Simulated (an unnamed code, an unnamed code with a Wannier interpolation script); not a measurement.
An input for the unnamed code (FeS2 (Marcasite)):

```yaml
crystal:
  lattice:
    - [4.44, 0.0, 0.0]
    - [0.0, 5.39, 0.0]
    - [0.0, 0.0, 3.37]
  atoms:
    - { symbol: Fe, position: [0.0, 0.0, 0.0] }
    - { symbol: Fe, position: [0.5, 0.5, 0.5] }
    - { symbol: S, position: [0.203, 0.375, 0.0] }
    - { symbol: S, position: [0.297, 0.875, 0.5] }
    - { symbol: S, position: [0.797, 0.625, 0.0] }
    - { symbol: S, position: [0.703, 0.125, 0.5] }
kpoints:
  mp_grid: { grid: [4, 4, 6] }
hamiltonian:
  xc: lda
scf:
  occupations: { method: fixed }
  n_extra_bands: 42
output:
  wannier:
    kmesh: [8, 8, 12]
    projections: [{ species: Fe, l: d, shell: 3 }, { species: S, l: p, shell: 3 }]
    minimise: true
    write_hr: true
    seedname: w
    conv_tol: 1.0e-07
    max_iter: 4000
    disentanglement:
      window: [4.54, 17.5]
      frozen_window: [4.54, 14.5]
      conv_tol: 1.0e-08
```

The database entry behind the starting cell differs from later determinations by our own check (an axis about 0.6 % short against later determinations), so it need not match the best structure at ambient conditions.

```sh
dft run input.yaml --threads 16 --pin off --max-ram 27648MiB --backend cpu --events-out ev --progress --plain --runs-dir out
```

**Question.** How long will it take on 16 threads of Arm Neoverse V2, shared host, and how much memory?

It took 15 s; on shared hardware allow 7.7 s to 31 s. Peak host memory was 2.0 GiB.

[Paths, hosts, dates, memory and timing lines, banners, echoed tables and standing remarks are left out of the program output.]

[Logs are printed without paths, hosts, clocks, repeated set-up lines and the standing remarks that a program may print on its own settings, such as how far it seeks lower states.]

[Runs of the session that timed out or met a known fault of the program may be left out.]

[Hosts, paths, dates, database ids (printed as entryN), source tags and the programs' standing remarks are cut or masked in the printed files.]
